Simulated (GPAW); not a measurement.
Two runs for the V K edge of atom 2 in LaVO3 (Pm-3m). Run A: GPAW, PBE + U (V 4 eV), excited-electron core hole (neutral cell), 10-atom cell with 5.5 Å between holes, 7×7×7 k points, dipole transitions, Gaussian full width 1.01 eV up to 4 eV, rising linearly to 3.5 eV at 25 eV, without spin-orbit coupling. Run B differs in one choice.

Energy from the lowest empty level; intensity scaled to a mean of 1 over the first 20 eV:

```
E (eV)     A     B
  -2.0  0.00  0.00
  -1.0  0.00  0.00
   0.0  0.00  0.02
   1.0  0.00  0.15
   2.0  0.04  0.21
   3.0  0.06  0.32
   4.0  0.18  0.18
   5.0  0.32  0.07
   6.0  0.31  0.02
   7.0  0.15  0.05
   8.0  0.06  0.10
   9.0  0.09  0.15
  10.0  0.15  0.47
  11.0  0.38  1.20
  12.0  1.12  2.22
  13.0  2.30  2.68
  14.0  3.01  2.58
  15.0  2.89  2.05
  16.0  2.33  1.74
  17.0  1.95  1.73
  18.0  1.91  1.61
  19.0  1.85  1.57
  20.0  1.77  1.76
  21.0  1.88  1.87
  22.0  2.02  1.79
  23.0  2.00  1.65
  24.0  1.90  1.56
  25.0  1.83  1.55
  26.0  1.81  1.63
  27.0  1.85  1.75
  28.0  1.93  1.85
  29.0  2.01  1.86
  30.0  2.03  1.82
  31.0  2.00  1.76
```

Question: What was changed?
a) the plane-wave cutoff
b) the size of the supercell
c) the k mesh of the field
d) the broadening

(b): run B changes the supercell atoms from 10 to 5. Against the first run the r.m.s. difference is 23 %. A shift of -1.2 eV leaves 11 %. The highest intensity below 24 eV goes from 14.3 eV (3.05) to 13.3 eV (2.70). Other settings could leave a like mark; this is the one that was changed.

Measured cost of the runs behind these results (GPAW, PBE+U, spin-polarised, LaVO3, k-mesh 6×6×6, cutoff 500 eV), all on 4 MPI ranks of Intel Xeon Platinum 8559C (Emerald Rapids), shared host:

| run | atoms | spectrum's k-mesh | empty bands | core hole | wall time |
| --- | --- | --- | --- | --- | --- |
| SCF | 5 | – | – | – | 30 s |
| core-level spectrum | 10 | 7×7×7 | 94 | XCH | 3.1 min |
| core-level spectrum (altered settings) | 5 | 7×7×7 | 49 | XCH | 94 s |

[Banner, clock and machine lines of the logs are left out without a mark of their own.]

[Logs are printed without paths, hosts, clocks, repeated set-up lines and the standing remarks that a program may print on its own settings, such as how far it seeks lower states.]

[Hosts, paths, dates, database ids (printed as entryN), source tags and the programs' standing remarks are cut or masked in the printed files.]

[Lists of maxima count a maximum above −3 eV only where it reaches 4 % of the highest in the window and stands out from its surroundings by 2 % of it (1.5 % where it reaches 55 %); shoulders and weaker maxima are passed over, and of the rest the first, up to two pre-edge ones and the few strongest are named.]
